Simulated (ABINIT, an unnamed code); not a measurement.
# Converging GW for Bi2O3 (R-3c) in ABINIT

Aim: raise bands and screening cutoff together for Bi2O3 (R-3c) and follow gap and time.

Calculated with ABINIT 10.8.3; PBEsol and many-body steps on it, plane waves.

This is a report of a sequence of runs, with most program output left out.

**1. Starting point**

Symmetry: R-3c, No. 167, trigonal system. The conventional cell has a = 6.336 Å, b = 6.336 Å, c = 13.853 Å, α = 90.00°, β = 90.00°, γ = 120.00°. Nearest to Bi lie 6 O at 2.26 to 2.51 Å. Nearest to O lie 4 Bi at 2.26 to 2.51 Å. Farther neighbours and most contacts between anions are not listed.

The cell and positions are those that the Materials Project relaxed with its own functionals (PBE, PBE+U or r2SCAN), kept fixed. Spin-orbit coupling is left out unless a step names it.

**2. Empty states on the mesh, 2×2×2 mesh, 470 bands**

This step: ABINIT 10.8.3; DFT, PBEsol, plane waves, norm-conserving pseudopotentials.

The sums over transitions need many empty states on a uniform mesh; this step solves for them.

File run.abi:

```
acell 3*1.0 Angstrom
rprim 
  3.168184929186 1.829152421708 4.617593938700
  -3.168184929186 1.829152421708 4.617593938700
  0.000000000000 -3.658304843416 4.617593938700
ntypat 2
znucl 83 8
natom 10
typat 1 1 1 1 2 2 2 2 2 2
xred 
  0.865141990000 0.865141990000 0.865141990000
  0.634858010000 0.634858010000 0.634858010000
  0.365141990000 0.365141990000 0.365141990000
  0.134858010000 0.134858010000 0.134858010000
  0.502239760000 0.997760240000 0.250000000000
  0.250000000000 0.502239760000 0.997760240000
  0.997760240000 0.250000000000 0.502239760000
  0.002239760000 0.750000000000 0.497760240000
  0.750000000000 0.497760240000 0.002239760000
  0.497760240000 0.002239760000 0.750000000000
pp_dirpath "pseudos"
pseudos "Bi.upf, O.upf"
ecut 42
ngkpt 2 2 2
nshiftk 1
shiftk 0 0 0
kptopt 1
chksymbreak 0
iscf -2
irdden 1
istwfk *1
nband 470
nbdbuf 42
tolwfr 1e-09
nstep 60
prtvol 0
indata_prefix "in"
outdata_prefix "out"
tmpdata_prefix "tmp"
```

The run is started by

```sh
OMP_NUM_THREADS=1 mpirun -n 8 abinit run.abi > log
```

Wall time 7.7 min (8 MPI ranks of Arm Neoverse V2, shared host); peak memory 1.5 GiB; 62 min of CPU time.

Numbers from this step:

| Item | Value |
| --- | --- |
| gap | 2.379 eV |
| k of the valence top | 0, 0, 0 |
| k of the conduction bottom | 0.5, 0.5, 0 |
| least direct gap | 2.762 eV |
| k points computed | 4 |
| lowest point of the top converged band, above the valence top | 89.6768 eV |

On this mesh the gap is 2.379 eV.

The density comes from a self-consistent run that is not shown.

**3. Screening, 2×2×2 mesh, 109 bands, screening to 76.2 eV**

The RPA dielectric matrix is built and inverted for each q.

This step: RPA screening on PBEsol, plane waves, norm-conserving pseudopotentials.

Edit run.abi of step 2 so:

```diff
@@ -28,10 +28,11 @@
 chksymbreak 0
-iscf -2
-irdden 1
 istwfk *1
-nband 470
-nbdbuf 42
-tolwfr 1e-09
-nstep 60
-prtvol 0
+occopt 1
+irdwfk 1
+optdriver 3
+nband 109
+ecuteps 2.8
+inclvkb 2
+awtr 1
+symchi 1
 indata_prefix "in"
```

It took 38 s on 8 MPI ranks; peak memory 5.8 GiB.

This step gave:

* ε∞ with local fields, on this mesh, along the program's q direction: 6.956
* the same without local fields: 7.656
* plasma frequency: 33.16 eV
* plane waves in the screening matrix: 241

Local fields lower ε∞ by 9 %. On a Γ-centred mesh this coarse the value itself is usually too large, while a short band sum pulls it down.

**4. 109 bands, 76.2 eV**

The self-energy is evaluated for the states that the input lists, and the levels follow from it, in one-shot runs by the linearised quasiparticle equation.

This step: G0W0 on PBEsol, plane waves, norm-conserving pseudopotentials.

Edit run.abi of step 3 so:

```diff
@@ -31,8 +31,19 @@
 irdwfk 1
-optdriver 3
+optdriver 4
 nband 109
+gwcalctyp 0
+ecutsigx 42
+symsigma 1
+nkptgw 3
+kptgw 
+  0.0000000000 0.0000000000 0.0000000000
+  0.5000000000 0.5000000000 0.0000000000
+  0.5000000000 0.5000000000 0.5000000000
+bdgw 
+  63 66
+  63 66
+  63 66
 ecuteps 2.8
-inclvkb 2
-awtr 1
-symchi 1
+irdscr 1
+ppmodel 1
 indata_prefix "in"
```

Elapsed: 7.6 s, on 8 MPI ranks; peak memory 3.4 GiB.

Numbers from this step:

| Property | Result |
| --- | --- |
| G0W0 gap on the points computed | 3.081 eV |
| starting gap on the mesh | 2.379 eV |
| k of the valence top | 0, 0, 0 |
| k of the conduction bottom | 0.5, 0.5, 0 |
| Z at the valence top | 0.763 |
| Z at the conduction bottom | 0.823 |
| least direct G0W0 gap on the computed points | 3.468 eV |

The gap on the mesh goes from 2.38 eV to 3.08 eV, a correction of +0.70 eV.

**5. Screening, 2×2×2 mesh, 212 bands, screening to 141.5 eV**

This step: RPA screening on PBEsol, plane waves, norm-conserving pseudopotentials.

Edit run.abi of step 4 so:

```diff
@@ -31,19 +31,8 @@
 irdwfk 1
-optdriver 4
-nband 109
-gwcalctyp 0
-ecutsigx 42
-symsigma 1
-nkptgw 3
-kptgw 
-  0.0000000000 0.0000000000 0.0000000000
-  0.5000000000 0.5000000000 0.0000000000
-  0.5000000000 0.5000000000 0.5000000000
-bdgw 
-  63 66
-  63 66
-  63 66
-ecuteps 2.8
-irdscr 1
-ppmodel 1
+optdriver 3
+nband 212
+ecuteps 5.2
+inclvkb 2
+awtr 1
+symchi 1
 indata_prefix "in"
```

Wall time 2.1 min (8 MPI ranks); peak memory 7 GiB.

This step gave:

| Quantity | Value |
| --- | --- |
| ε∞ with local fields, on this mesh, along the program's q direction | 6.923 |
| the same without local fields | 7.860 |
| plasma frequency | 33.16 eV |
| plane waves in the screening matrix | 609 |

**6. 212 bands, 141.5 eV**

This step: G0W0 on PBEsol, plane waves, norm-conserving pseudopotentials.

Edit run.abi of step 5 so:

```diff
@@ -31,8 +31,19 @@
 irdwfk 1
-optdriver 3
+optdriver 4
 nband 212
+gwcalctyp 0
+ecutsigx 42
+symsigma 1
+nkptgw 3
+kptgw 
+  0.0000000000 0.0000000000 0.0000000000
+  0.5000000000 0.5000000000 0.0000000000
+  0.5000000000 0.5000000000 0.5000000000
+bdgw 
+  63 66
+  63 66
+  63 66
 ecuteps 5.2
-inclvkb 2
-awtr 1
-symchi 1
+irdscr 1
+ppmodel 1
 indata_prefix "in"
```

Run time: 28 s. Hardware: 8 MPI ranks; peak memory 4 GiB.

Numbers from this step:

```yaml
g0w0_gap_on_the_points_computed: 2.912 eV
starting_gap_on_the_mesh: 2.379 eV
k_of_the_valence_top: 0, 0, 0
k_of_the_conduction_bottom: 0.5, 0.5, 0
z_at_the_valence_top: 0.777
z_at_the_conduction_bottom: 0.827
least_direct_g0w0_gap_on_the_computed_points: 3.343 eV
```

Against G0W0 in ABINIT (2×2×2 mesh, 109 bands, screening to 76.2 eV, Godby-Needs plasmon pole), the gap moves by −0.169 eV.

**7. Screening, 2×2×2 mesh, 428 bands, screening to 217.7 eV**

This step: RPA screening on PBEsol, plane waves, norm-conserving pseudopotentials.

Edit run.abi of step 6 so:

```diff
@@ -31,19 +31,8 @@
 irdwfk 1
-optdriver 4
-nband 212
-gwcalctyp 0
-ecutsigx 42
-symsigma 1
-nkptgw 3
-kptgw 
-  0.0000000000 0.0000000000 0.0000000000
-  0.5000000000 0.5000000000 0.0000000000
-  0.5000000000 0.5000000000 0.5000000000
-bdgw 
-  63 66
-  63 66
-  63 66
-ecuteps 5.2
-irdscr 1
-ppmodel 1
+optdriver 3
+nband 428
+ecuteps 8
+inclvkb 2
+awtr 1
+symchi 1
 indata_prefix "in"
```

The job ended after 6.6 min (8 MPI ranks; peak memory 8.9 GiB).

Numbers from this step:

```yaml
eps_infinity_with_local_fields_on_this_mesh_along_the_program_s_q_direction: 6.894
the_same_without_local_fields: 7.887
plasma_frequency: 33.16 eV
plane_waves_in_the_screening_matrix: 1127
```

**8. 428 bands, 217.7 eV**

This step: G0W0 on PBEsol, plane waves, norm-conserving pseudopotentials.

Edit run.abi of step 7 so:

```diff
@@ -31,8 +31,19 @@
 irdwfk 1
-optdriver 3
+optdriver 4
 nband 428
+gwcalctyp 0
+ecutsigx 42
+symsigma 1
+nkptgw 3
+kptgw 
+  0.0000000000 0.0000000000 0.0000000000
+  0.5000000000 0.5000000000 0.0000000000
+  0.5000000000 0.5000000000 0.5000000000
+bdgw 
+  63 66
+  63 66
+  63 66
 ecuteps 8
-inclvkb 2
-awtr 1
-symchi 1
+irdscr 1
+ppmodel 1
 indata_prefix "in"
```

Elapsed: 2.5 min, on 8 MPI ranks; peak memory 7.2 GiB; 20 min of CPU time.

Numbers from this step:

```
G0W0 gap on the points computed              : 2.938 eV
starting gap on the mesh                     : 2.379 eV
k of the valence top                         : 0, 0, 0
k of the conduction bottom                   : 0.5, 0.5, 0
least direct G0W0 gap on the computed points : 3.365 eV
```

Against G0W0 in ABINIT (2×2×2 mesh, 212 bands, screening to 141.5 eV, Godby-Needs plasmon pole), the gap moves by +0.026 eV.

**9. The runs together**

Times are wall times on 8 MPI ranks of Arm Neoverse V2, shared host, good to a factor of about two. A run's time includes the screening step that it read.

```tsv
run	mesh	bands	screening cutoff (eV)	DFT gap (eV)	gap on the mesh (eV)	direct (eV)	ε∞ used	time
109 bands, 76.2 eV	2×2×2	109	76.2	2.379	3.081	3.468	6.96	45 s
212 bands, 141.5 eV	2×2×2	212	141.5	2.379	2.912	3.343	6.92	2.6 min
428 bands, 217.7 eV	2×2×2	428	217.7	2.379	2.938	3.365	6.89	9.1 min
```

**10. Summary of results**

- 109 bands, 76.2 eV: 3.081 eV
- 212 bands, 141.5 eV: 2.912 eV
- 428 bands, 217.7 eV: 2.938 eV
- known limits: not at the basis limit; no spin-orbit coupling; coarse k mesh

**Reading.** From the first rung to the last the gap moves by −0.14 eV for 12 times the time. The gap turns back along the series, so no limit is drawn from it. In the G0W0 runs levels were corrected at 3 k points alone, so a gap called «on the mesh» is the least over those, and an edge elsewhere would be missed. A denser mesh or path gives a starting gap of 2.19 eV: the GW mesh misses a band edge, so its gaps are not the fundamental one. The 2×2×2 mesh is coarse for this cell, which bears on the long-range parts of exchange and screening. Where an edge is built on 6p states of lead, bismuth or thallium, scalar-relativistic gaps usually stand too wide, by a few tenths to over one eV. The many-body steps are scalar-relativistic: spin-orbit coupling is not in them.

[Paths, hosts, dates, memory and timing lines, banners, echoed tables and standing remarks are left out of the program output.]

[Logs are printed without paths, hosts, clocks, repeated set-up lines and the standing remarks that a program may print on its own settings, such as how far it seeks lower states.]

[Runs of the session that timed out or met a known fault of the program may be left out.]

[Hosts, paths, dates, database ids (printed as entryN), source tags and the programs' standing remarks are cut or masked in the printed files.]

[G0W0 gaps are taken among the corrected bands and points alone; a level outside them can change the order at an edge.]

[Where the unnamed code stands beside ABINIT at settings called matched, ABINIT's density can come from a denser mesh and the files from another edition; pairs whose starting gaps differed by over 0.03 eV were left out, so agreement reads better than it is.]
